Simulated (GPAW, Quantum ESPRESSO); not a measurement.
# O K-edge XANES of HfPbO3 (Pm-3m), part 2 of 4

Aim: the O K edge of HfPbO3 (Pm-3m) by two routes, a Lanczos recursion (XSpectra) and a sum over empty bands (GPAW), to see which features are robust.

Quantum ESPRESSO 7.5 and GPAW 26.7.0; core-hole supercells, plane-wave PAW LDA.

So far. Step 2 (Ground state of the crystal (Quantum ESPRESSO)): The mesh shows a gap of 2.58 eV, so the hole is first treated in a charged cell, without the excited electron. Step 3 (Spectrum without a core hole, O atom 3 (Quantum …): Main maxima below 24 eV (height): 2.6 eV (2.10), 3.8 eV (1.39), 9.8 eV (2.00), 10.7 eV (2.26), 16.7 eV (1.31) and 21.5 eV (0.42).

### 6. The atom with a core hole (Quantum ESPRESSO)

Level of this step: all-electron atom with a core hole and its PAW potential, LDA, scalar-relativistic (Quantum ESPRESSO).

The final state has one core electron fewer, so a PAW data set is made for an atom with that hole.

The input, O.lda-n-kjpaw-1sch.ld1.in:

```
&input
   title='O', zed=8., rel=1, iswitch=3, dft='PZ',
   config='1s1 2s2 2p5'
/
&inputp
   file_pseudopw='O.lda-n-kjpaw-1sch.UPF', author='',
   lpaw=.true.,
   pseudotype=3,
   lloc=-1,
   rcloc=1.1,
   which_augfun='PSQ',
   rmatch_augfun_nc=.true.,
   nlcc=.true.,
   new_core_ps=.true.,
   rcore=0.7,
   tm=.true.,
   zval=7,
   lgipaw_reconstruction=.true., use_paw_as_gipaw=.true.
/
4
2S  1  0  2.00  0.00  1.00  1.30  0.0
2S  1  0  0.00  1.00  1.00  1.30  0.0
2P  2  1  5.00  0.00  0.90  1.35  0.0
2P  2  1  0.00  0.05  0.90  1.35  0.0
```

Launch:

```sh
$ ld1.x < O.lda-n-kjpaw-1sch.ld1.in > O.lda-n-kjpaw-1sch.ld1.out
```

The program printed:

```text
     [... banner and references ...]
PAW data will be used for GIPAW calculation
     --------------------------- All-electron run ----------------------------

     O
     scalar relativistic calculation

     atomic number is  8.00
     dft =PZ   lsd =0 sic =0 latt =0  beta=0.20 tr2=1.0E-14
     Exchange-correlation= PZ
                           (   1   1   0   0   0   0   0)
     mesh =1095 r(mesh) =  99.04343 a.u. xmin = -7.00 dx = 0.01250
     1 Ry =  13.60569312 eV, c = 137.03599908

     n l     nl                  e(Ry)          e(Ha)          e(eV)
     1 0     1S 1( 1.00)       -41.9355       -20.9678      -570.5619
     2 0     2S 1( 2.00)        -1.9275        -0.9637       -26.2246
     2 1     2P 1( 5.00)        -0.8665        -0.4332       -11.7888

     final scf error:  4.0E-15 reached in  24 iterations

     Etot =    -110.050736 Ry,     -55.025368 Ha,   -1497.316544 eV

     Ekin =     109.503055 Ry,      54.751527 Ha,    1489.864957 eV
     Encl =    -270.735536 Ry,    -135.367768 Ha,   -3683.544616 eV
     Eh   =      63.959833 Ry,      31.979916 Ha,     870.217855 eV
     Exc  =     -12.778088 Ry,      -6.389044 Ha,    -173.854739 eV

     normalization and overlap integrals

     s(1S/1S) =  1.000000  <r> =   0.1934  <r2> =    0.0503  r(max) =   0.1266
     s(1S/2S) = -0.000240
     s(2S/2S) =  1.000000  <r> =   1.0741  <r2> =    1.4086  r(max) =   0.8151
     s(2P/2P) =  1.000000  <r> =   1.0981  <r2> =    1.6070  r(max) =   0.7104

     ------------------------ End of All-electron run ------------------------

     --------------------- Generating PAW atomic setup --------------------

      Generating local potential from pseudized AE potential:
      Matching radius rcloc =   1.1000

[...]
(   1   1   0   0   0   0   0)
     mesh =1095 r(mesh) =  99.04343 a.u. xmin = -7.00 dx = 0.01250
     1 Ry =  13.60569312 eV, c = 137.03599908

     n l     nl                  e(Ry)          e(Ha)          e(eV)
[...]
final scf error:  4.0E-15 reached in  24 iterations

     Etot =    -110.050736 Ry,     -55.025368 Ha,   -1497.316544 eV

     Ekin =     109.503055 Ry,      54.751527 Ha,    1489.864957 eV
     Encl =    -270.735536 Ry,    -135.367768 Ha,   -3683.544616 eV
     Eh   =      63.959833 Ry,      31.979916 Ha,     870.217855 eV
     Exc  =     -12.778088 Ry,      -6.389044 Ha,    -173.854739 eV

     normalization and overlap integrals

     s(1S/1S) =  1.000000  <r> =   0.1934  <r2> =    0.0503  r(max) =   0.1266
     s(1S/2S) = -0.000240
     s(2S/2S) =  1.000000  <r> =   1.0741  <r2> =    1.4086  r(max) =   0.8151
     s(2P/2P) =  1.000000  <r> =   1.0981  <r2> =    1.6070  r(max) =   0.7104

     ------------------------ End of All-electron run ------------------------

     ---------------------- Testing the pseudopotential ----------------------

     O
     scalar relativistic calculation

     atomic number is  8.00   valence charge is  7.00
     dft = SLA  PZ   NOGX NOGC   lsd =0 sic =0 latt =0  beta=0.20 tr2=1.0E-14
     mesh =1095 r(mesh) =  99.04343 xmin = -7.00 dx = 0.01250

     n l     nl             e AE (Ry)        e PS (Ry)    De AE-PS (Ry)
     1 0     2S   1( 2.00)       -1.92747       -1.92748        0.00000
     2 1     2P   1( 5.00)       -0.86646       -0.86647        0.00001

     eps = 5.7E-18  iter =  4

     Etot =    -110.050736 Ry,     -55.025368 Ha,   -1497.316544 eV
     Etotps =   -50.907907 Ry,     -25.453954 Ha,    -692.637362 eV

     Ekin =      48.297585 Ry,      24.148792 Ha,     657.122117 eV
     Encl =    -128.150435 Ry,     -64.075217 Ha,   -1743.575486 eV
     Ehrt =      41.723026 Ry,      20.861513 Ha,     567.670689 eV
     Ecxc =     -12.778083 Ry,      -6.389042 Ha,    -173.854681 eV
     (Ecc =      -0.066544 Ry,      -0.033272 Ha,      -0.905381 eV)

     ---------------------- End of pseudopotential test ----------------------
```

It took 0.66 s on 1 MPI rank of Arm Neoverse V1, shared host; peak memory 0.12 GiB.

Removing the core electron and adding it to the valence shell costs the free atom 530.6 eV.

### 7. Supercell with FCH, O atom 3 (Quantum ESPRESSO)

The holes are 5.9 Å apart. The excited electron is left out and a uniform background balances the charge.

The input, scf.in:

```
&control
   calculation='scf', prefix='x', pseudo_dir='../pp', outdir='tmp', tprnfor=.true.
/
&system
   ibrav=0, nat=10, ntyp=4, nbnd=48
   ecutwfc=50, ecutrho=360
   occupations='fixed'
   tot_charge=1
/
&electrons
   conv_thr=1.0e-07, electron_maxstep=120
   mixing_beta=0.5
/
ATOMIC_SPECIES
Pb 1.0 Pb.lda-dn-kjpaw.UPF
Hf 1.0 Hf.lda-spn-kjpaw.UPF
O0 1.0 O.lda-n-kjpaw-1sch.UPF
O 1.0 O.lda-n-kjpaw.UPF
CELL_PARAMETERS angstrom
  4.15548100 0.00000000 4.15548100
  0.00000000 4.15548100 4.15548100
  -4.15548100 0.00000000 4.15548100
ATOMIC_POSITIONS crystal
Pb   0.00000000 0.00000000 0.00000000
Pb   0.50000000 0.00000000 0.50000000
Hf   0.25000000 0.50000000 0.75000000
Hf   0.75000000 0.50000000 0.25000000
O0   0.00000000 0.50000000 0.50000000
O    0.50000000 0.50000000 0.00000000
O    0.50000000 0.00000000 0.00000000
O    0.00000000 0.00000000 0.50000000
O    0.00000000 0.50000000 0.00000000
O    0.50000000 0.50000000 0.50000000
K_POINTS automatic
4 4 4 0 0 0
```

Launch:

```sh
$ OMP_NUM_THREADS=1 mpirun --oversubscribe --bind-to none -np 4 pw.x -nk 4 -in scf.in > scf.out
```

The program printed:

```text
     [... banner and references ...]
[banner, memory and clock lines left out]
using ibrav=0 with symmetry is DISCOURAGED, use correct ibrav instead

     G-vector sticks info

     bravais-lattice index     =            0
     lattice parameter (alat)  =      11.1054  a.u.
     unit-cell volume          =     968.4796 (a.u.)^3
     number of atoms/cell      =           10
     number of atomic types    =            4
     number of electrons       =        88.00
     number of Kohn-Sham states=           48
     kinetic-energy cutoff     =      50.0000  Ry
     charge density cutoff     =     360.0000  Ry
     scf convergence threshold =      1.0E-07
     mixing beta               =       0.5000
     number of iterations used =            8  plain     mixing
     Exchange-correlation= SLA  PZ   NOGX NOGC
                           (   1   1   0   0   0   0   0)

     celldm(1)=  11.105425  celldm(2)=   0.000000  celldm(3)=   0.000000
     celldm(4)=   0.000000  celldm(5)=   0.000000  celldm(6)=   0.000000

     crystal axes: (cart. coord. in units of alat)
               a(1) = (   0.707107   0.000000   0.707107 )
               a(2) = (   0.000000   0.707107   0.707107 )
               a(3) = (  -0.707107   0.000000   0.707107 )

     reciprocal axes: (cart. coord. in units 2 pi/alat)
               b(1) = (  0.707107 -0.707107  0.707107 )
               b(2) = (  0.000000  1.414214 -0.000000 )
               b(3) = ( -0.707107 -0.707107  0.707107 )

     PseudoPot. #1 for Pb:     Pseudo is Projector augmented-wave + core cor, Zval = 14.0

     PseudoPot. #2 for Hf:     Pseudo is Projector augmented-wave + core cor, Zval = 12.0

     ../pp/O.lda-n-kjpaw-1sch.UPF
[...]
total energy              =   -3309.79972994 Ry
     estimated scf accuracy    <       0.00000019 Ry

     iteration # 18     ecut=    50.00 Ry     beta= 0.50
     Davidson diagonalization with overlap
     ethr =  2.11E-10,  avg # of iterations =  5.0

     End of self-consistent calculation

          k = 0.0000 0.0000 0.0000 (  5817 PWs)   bands (ev):

   -50.7665 -50.7645 -19.8254 -19.6509 -19.5696 -19.5696 -19.4535 -19.4535
   -11.0718  -7.1592  -6.6967  -6.4289  -6.3840  -6.3840  -6.1237  -6.0862
    -6.0516  -6.0399  -6.0399  -5.9739  -5.8987  -5.5994  -5.3765  -5.3765
     2.0398   2.8221   2.8221   3.1450   3.4533   4.9503   5.1226   5.5349
     5.8463   5.8463   6.5073   7.3889   7.3889   7.8278   8.3567   8.7309
     8.7309   9.1500   9.1500   9.4244  13.2607  13.2607  13.4389  14.4538

     [... bands of 12 further k-points ...]

     highest occupied, lowest unoccupied level (ev):     9.4463   11.5120

!    total energy              =   -3309.79972990 Ry
     total all-electron energy =   -144621.819862 Ry
     estimated scf accuracy    <       0.00000008 Ry

     The total energy is the sum of the following terms:
     one-electron contribution =    -133.41111565 Ry
     hartree contribution      =     132.27862116 Ry
     xc contribution           =    -191.87527561 Ry
     ewald contribution        =    -518.51702397 Ry
     one-center paw contrib.   =   -2598.27493584 Ry

     convergence has been achieved in  18 iterations

     Forces acting on atoms (cartesian axes, Ry/au):

     atom    1 type  1   force =     0.00000000    0.00000000    0.00000000
     atom    2 type  1   force =     0.00000000    0.00000000    0.00000000
     atom    3 type  2   force =    -0.00000000   -0.00000000    0.12441540
[...]
atom    9 type  4   force =     0.00000000    0.00000000    0.00000000
     atom   10 type  4   force =     0.00000000    0.00000000   -0.00000000

     Total force =     0.175950     Total SCF correction =     0.000139

     XML data file, charge density, pseudopotentials, collected wavefunctions
```

Wall time 67 s (4 MPI ranks); peak memory 0.24 GiB.

Energy with the hole: -1967680.100 eV, cores included.

### 8. Spectrum with FCH, O atom 3 (Quantum ESPRESSO)

The Lanczos recursion gives the spectrum without computing empty bands; each polarisation needs a run of its own on the full k mesh. xe0 is set between filled and empty states, and states below it are cut. The file of filecore holds the core orbital, taken from the hole-free data set.

The input, xspectra.in:

```
&input_xspectra
   calculation='xanes_dipole', edge='K'
   prefix='x', outdir='tmp', xiabs=3, xe0=10.4792
   xonly_plot=.false., x_save_file='xanes.sav'
   xniter=3000, xcheck_conv=20, xerror=0.005
   xcoordcrys=.false., xepsilon(1)=1, xepsilon(2)=0, xepsilon(3)=0
/
&plot
   xnepoint=413, xemin=-10, xemax=45, terminator=.true., cut_occ_states=.true.
   xgamma=0.4
/
&pseudos
   filecore='../O.wfc'
/
&cut_occ
   cut_desmooth=0.1, cut_stepl=0.05, cut_stepu=0.05, cut_ierror=1e-5
/
6 6 6 0 0 0
```

xspectra_1.in, as its differences from xspectra.in of step 8:

```diff
@@ -5,3 +5,3 @@
    xniter=3000, xcheck_conv=20, xerror=0.005
-   xcoordcrys=.false., xepsilon(1)=1, xepsilon(2)=0, xepsilon(3)=0
+   xcoordcrys=.false., xepsilon(1)=0, xepsilon(2)=0, xepsilon(3)=1
 /
```

Launch:

```sh
$ OMP_NUM_THREADS=1 mpirun --oversubscribe --bind-to none -np 4 xspectra.x -nk 4 -in xspectra.in > xspectra.out
```

The program printed:

```text
     [... banner and references ...]
Reading input_file

     calculation: xanes_dipole

     xepsilon  [cartesian coordinates]:   1.000000   0.000000   0.000000

     xonly_plot: FALSE
        => complete calculation: Lanczos + spectrum plot

     filecore (core-wavefunction file): ../O.wfc

     main plot parameters:
        cut_occ_states: TRUE
        gamma_mode:  constant
        -> using xgamma [eV]:  0.40
        xemin [eV]: -10.00
        xemax [eV]:  45.00
        xnepoint:  413
        xe0 [eV]:  10.479200 (energy zero read in input file)

     WARNING: variable ef_r is obsolete

                      Reading SCF save directory: x.save

     tmp/x.save/

     Exchange-correlation= PZ
                           (   1   1   0   0   0   0   0)

     G-vector sticks info

                           Getting the Fermi energy

     From SCF save directory:
        ehomo [eV]:    9.4463 (highest occupied level)
        elumo [eV]:   11.5120 (lowest occupied level)
        ef    [eV]:    9.4463

     -> ef (in eV) will be written in x_save_file

                           Energy zero of the spectrum

     -> ef will NOT be used as energy zero of the spectrum
       (because xe0 read in input file)

     G-vector sticks info

     bravais-lattice index     =            0
     lattice parameter (alat)  =      11.1054  a.u.
     unit-cell volume          =     968.4796 (a.u.)^3
     number of atoms/cell      =           10
     number of atomic types    =            4
     number of electrons       =        88.00
     number of Kohn-Sham states=           48
     kinetic-energy cutoff     =      50.0000  Ry
     charge density cutoff     =     360.0000  Ry
     Exchange-correlation= PZ
                           (   1   1   0   0   0   0   0)

     celldm(1)=  11.105425  celldm(2)=   0.000000  celldm(3)=   0.000000
     celldm(4)=   0.000000  celldm(5)=   0.000000  celldm(6)=   0.000000

     crystal axes: (cart. coord. in units of alat)
               a(1) = (   0.707107   0.000000   0.707107 )
               a(2) = (   0.000000   0.707107   0.707107 )
               a(3) = (  -0.707107   0.000000   0.707107 )

     reciprocal axes: (cart. coord. in units 2 pi/alat)
               b(1) = (  0.707107 -0.707107  0.707107 )
               b(2) = (  0.000000  1.414214 -0.000000 )
               b(3) = ( -0.707107 -0.707107  0.707107 )

     PseudoPot. #1 for Pb:     Pseudo is Projector augmented-wave + core cor, Zval = 14.0

     PseudoPot. #2 for Hf:     Pseudo is Projector augmented-wave + core cor, Zval = 12.0

     ../pp/O.lda-n-kjpaw-1sch.UPF
     Pseudo is Projector augmented-wave + core cor, Zval =  7.0
     Shape of augmentation charge: PSQ
     Using radial grid of 1095 points,  4 beta functions with:
                l(1) =   0
                l(2) =   0
                l(3) =   1
                l(4) =   1
     Q(r) pseudized with 0 coefficients

     ../pp/O.lda-n-kjpaw.UPF
     Pseudo is Projector augmented-wave + core cor, Zval =  6.0
     Shape of augmentation charge: PSQ
     Using radial grid of 1095 points,  4 beta functions with:
                l(1) =   0
                l(2) =   0
                l(3) =   1
                l(4) =   1
     Q(r) pseudized with 0 coefficients

     atomic species   valence    mass     pseudopotential
     Pb               14.00     1.00000     Pb( 1.00)
     Hf               12.00     1.00000     Hf( 1.00)
     O0                7.00     1.00000     O ( 1.00)
     O                 6.00     1.00000     O ( 1.00)

     16 Sym. Ops., with inversion, found

   Cartesian axes

     site n.     atom                  positions (alat units)
         1        Pb     tau(   1) = (   0.0000000   0.0000000   0.0000000  )
         2        Pb     tau(   2) = (   0.0000000   0.0000000   0.7071068  )
         3        Hf     tau(   3) = (  -0.3535534   0.3535534   1.0606602  )
         4        Hf     tau(   4) = (   0.3535534   0.3535534   1.0606602  )
         5        O0     tau(   5) = (  -0.3535534   0.3535534   0.7071068  )
[...]
8        O      tau(   8) = (  -0.3535534   0.0000000   0.3535534  )
         9        O      tau(   9) = (   0.0000000   0.3535534   0.3535534  )
        10        O      tau(  10) = (   0.0000000   0.3535534   1.0606602  )

     number of k points=   216

     Number of k-points >= 100: set verbosity='high' to print them.

     Dense  grid:   111643 G-vectors     FFT dimensions: (  72,  72,  72)

     Smooth grid:    45911 G-vectors     FFT dimensions: (  50,  50,  50)

     The potential is recalculated from file :
     tmp/x.save/charge-density

     Starting wfcs are   62 atomic wfcs
     Checking if some PAW data can be deallocated...

               Reading core wavefunction file for the absorbing atom

     ../O.wfc successfully read

                              Attributing the PAW radii
                     for the absorbing atom [units: Bohr radius]

        PAW proj 1: r_paw(l= 0)= 1.95  (1.5*r_cut)
        PAW proj 2: r_paw(l= 0)= 1.95  (1.5*r_cut)
        PAW proj 3: r_paw(l= 1)= 2.03  (1.5*r_cut)
        PAW proj 4: r_paw(l= 1)= 2.03  (1.5*r_cut)

        NB: The calculation will not necessary use all these r_paw values.
            - For a edge in the electric-dipole approximation,
              only the r_paw(l=1) values are used.
            - For a K edge in the electric-quadrupole approximation,
              only the r_paw(l=2) values are used.

            - For a L2 or L3 edge in the electric-quadrupole approximation,

              all projectors (s, p and d) are used.

     init_gipaw_1: projectors nearly linearly dependent:
     ntyp =  2, l/n1/n2 =  1 2 1  0.99844457
     init_gipaw_1: projectors nearly linearly dependent:
     ntyp =  2, l/n1/n2 =  2 2 1  0.99883522

                          Starting XANES calculation
                     in the electric dipole approximation

     Method of calculation based on the Lanczos recursion algorithm
        - STEP 1: Construction of a kpoint-dependent Lanczos basis,
          in which the Hamiltonian is tridiagonal (each 'iter'
          corresponds to the calculation of one more Lanczos vector)
        - STEP 2: Calculation of the cross-section as a continued fraction
          averaged over the k-points.

     ... Begin STEP 1 ...

        Radial transition matrix element(s) used in the calculation of the
        initial vector of the Lanczos basis (|tilde{phi}_abs> normalized)
        | For PAW proj. (l=1) #1: radial matrix element =   0.161351071
        | For PAW proj. (l=1) #2: radial matrix element =   0.207521030

NB: the    54 k-point are not all listed below because npool=  4
        |-------------------------------------------------------------
        ! k-point #     1:  ( 0.0000,  0.0000,  0.0000),  0.0093,   1
        |-------------------------------------------------------------
 okvan= T
        |   Norm of the initial Lanczos vector: 0.11108497E+00
        |   Estimated error at iter     20:   1.00551401
        |   Estimated error at iter     40:   0.55163597
        |   Estimated error at iter     60:   0.21604348
        |   Estimated error at iter     80:   0.14420336
        |   Estimated error at iter    100:   0.08880174
[...]
!   => CONVERGED at iter    160 with error=  0.00239339
        |-------------------------------------------------------------
        ! k-point #     2:  (-0.1179, -0.1179,  0.1179),  0.0093,   1
        |-------------------------------------------------------------
 okvan= T
        |   Norm of the initial Lanczos vector: 0.11107890E+00
[...]
!   => CONVERGED at iter    400 with error=  0.00409887
        |-------------------------------------------------------------
     [... 51 further k-points ...]
        ! k-point #    54:  (-0.4714, -0.2357,  0.7071),  0.0093,   1
        |-------------------------------------------------------------
 okvan= T
        |   Norm of the initial Lanczos vector: 0.11106373E+00
[...]
|   Estimated error at iter    320:   0.01896926
        |   Estimated error at iter    340:   0.01430880
        |   Estimated error at iter    360:   0.01342667
        !   => CONVERGED at iter    380 with error=  0.00487055

     Results of STEP 1 successfully written in x_save_file
     x_save_file name:
     ->  xanes.sav
     x_save_file version:  2

     ... End STEP 1 ...

     ... Begin STEP 2 ...

     The spectrum is calculated using the following parameters:
        xe0 [eV]:   10.4792
        the occupied states are elimintate from the spectrum
        xemin [eV]: -10.00
        xemax [eV]:  45.00
        xnepoint:  413
        constant broadening parameter [eV]:    0.400
        Core level energy [eV]:  -543.1
         (from electron binding energy of neutral atoms in X-ray data booklet)

     Cross-section successfully written in xanes.dat

     ... End STEP 2 ...

                                END JOB XSpectra
```

Run time: 4.5 min. Hardware: 4 MPI ranks; peak memory 0.18 GiB; 18 min of CPU time.

The O K spectrum, O atom 3, full core hole (charged cell) (energy from the lowest empty level; intensity scaled to a mean of 1 over the first 20 eV; the points at xe0, where the cut of filled states can leave a spike, are interpolated):

```csv
E (eV),intensity
-2.0,0.06
-1.0,0.10
0.0,0.24
1.0,1.09
2.0,1.55
3.0,0.98
4.0,0.89
5.0,0.66
6.0,0.43
7.0,0.94
8.0,1.40
9.0,2.60
10.0,1.66
11.0,1.15
12.0,0.87
13.0,0.62
14.0,0.60
15.0,0.77
16.0,1.34
17.0,1.16
18.0,0.76
19.0,0.54
20.0,0.35
21.0,0.31
22.0,0.39
23.0,0.35
24.0,0.52
25.0,0.60
26.0,0.66
27.0,0.60
28.0,0.78
29.0,0.99
30.0,1.21
31.0,1.47
32.0,1.23
```

Main maxima below 24 eV (height): 1.8 eV (1.61), 9.1 eV (2.70), 15.8 eV (1.37) and 21.9 eV (0.39). 

The hole costs E(hole) − E(ground) = 522.00 eV, and the lowest empty level of the hole cell lies at 11.51 eV, which puts the zero at 533.51 eV. One term is added: -8.83 eV, since the hole is spin-paired here and a spin-polarised one costs that much less in the free atom (computed apart). The photon energy is then 524.68 eV. The functional and the charged cell's background leave an error in such absolute values: in the free atom LDA prices this hole 4.1 eV below PBE (computed apart), and PBE is itself good to a few eV.

(Part 2 of 4 ends here.)

[Banner, clock and machine lines of the logs are left out without a mark of their own.]

[Logs are printed without paths, hosts, clocks, repeated set-up lines and the standing remarks that a program may print on its own settings, such as how far it seeks lower states.]

[Hosts, paths, dates, database ids (printed as entryN), source tags and the programs' standing remarks are cut or masked in the printed files.]

[Lists of maxima count a maximum above −3 eV only where it reaches 4 % of the highest in the window and stands out from its surroundings by 2 % of it (1.5 % where it reaches 55 %); shoulders and weaker maxima are passed over, and of the rest the first, up to two pre-edge ones and the few strongest are named.]
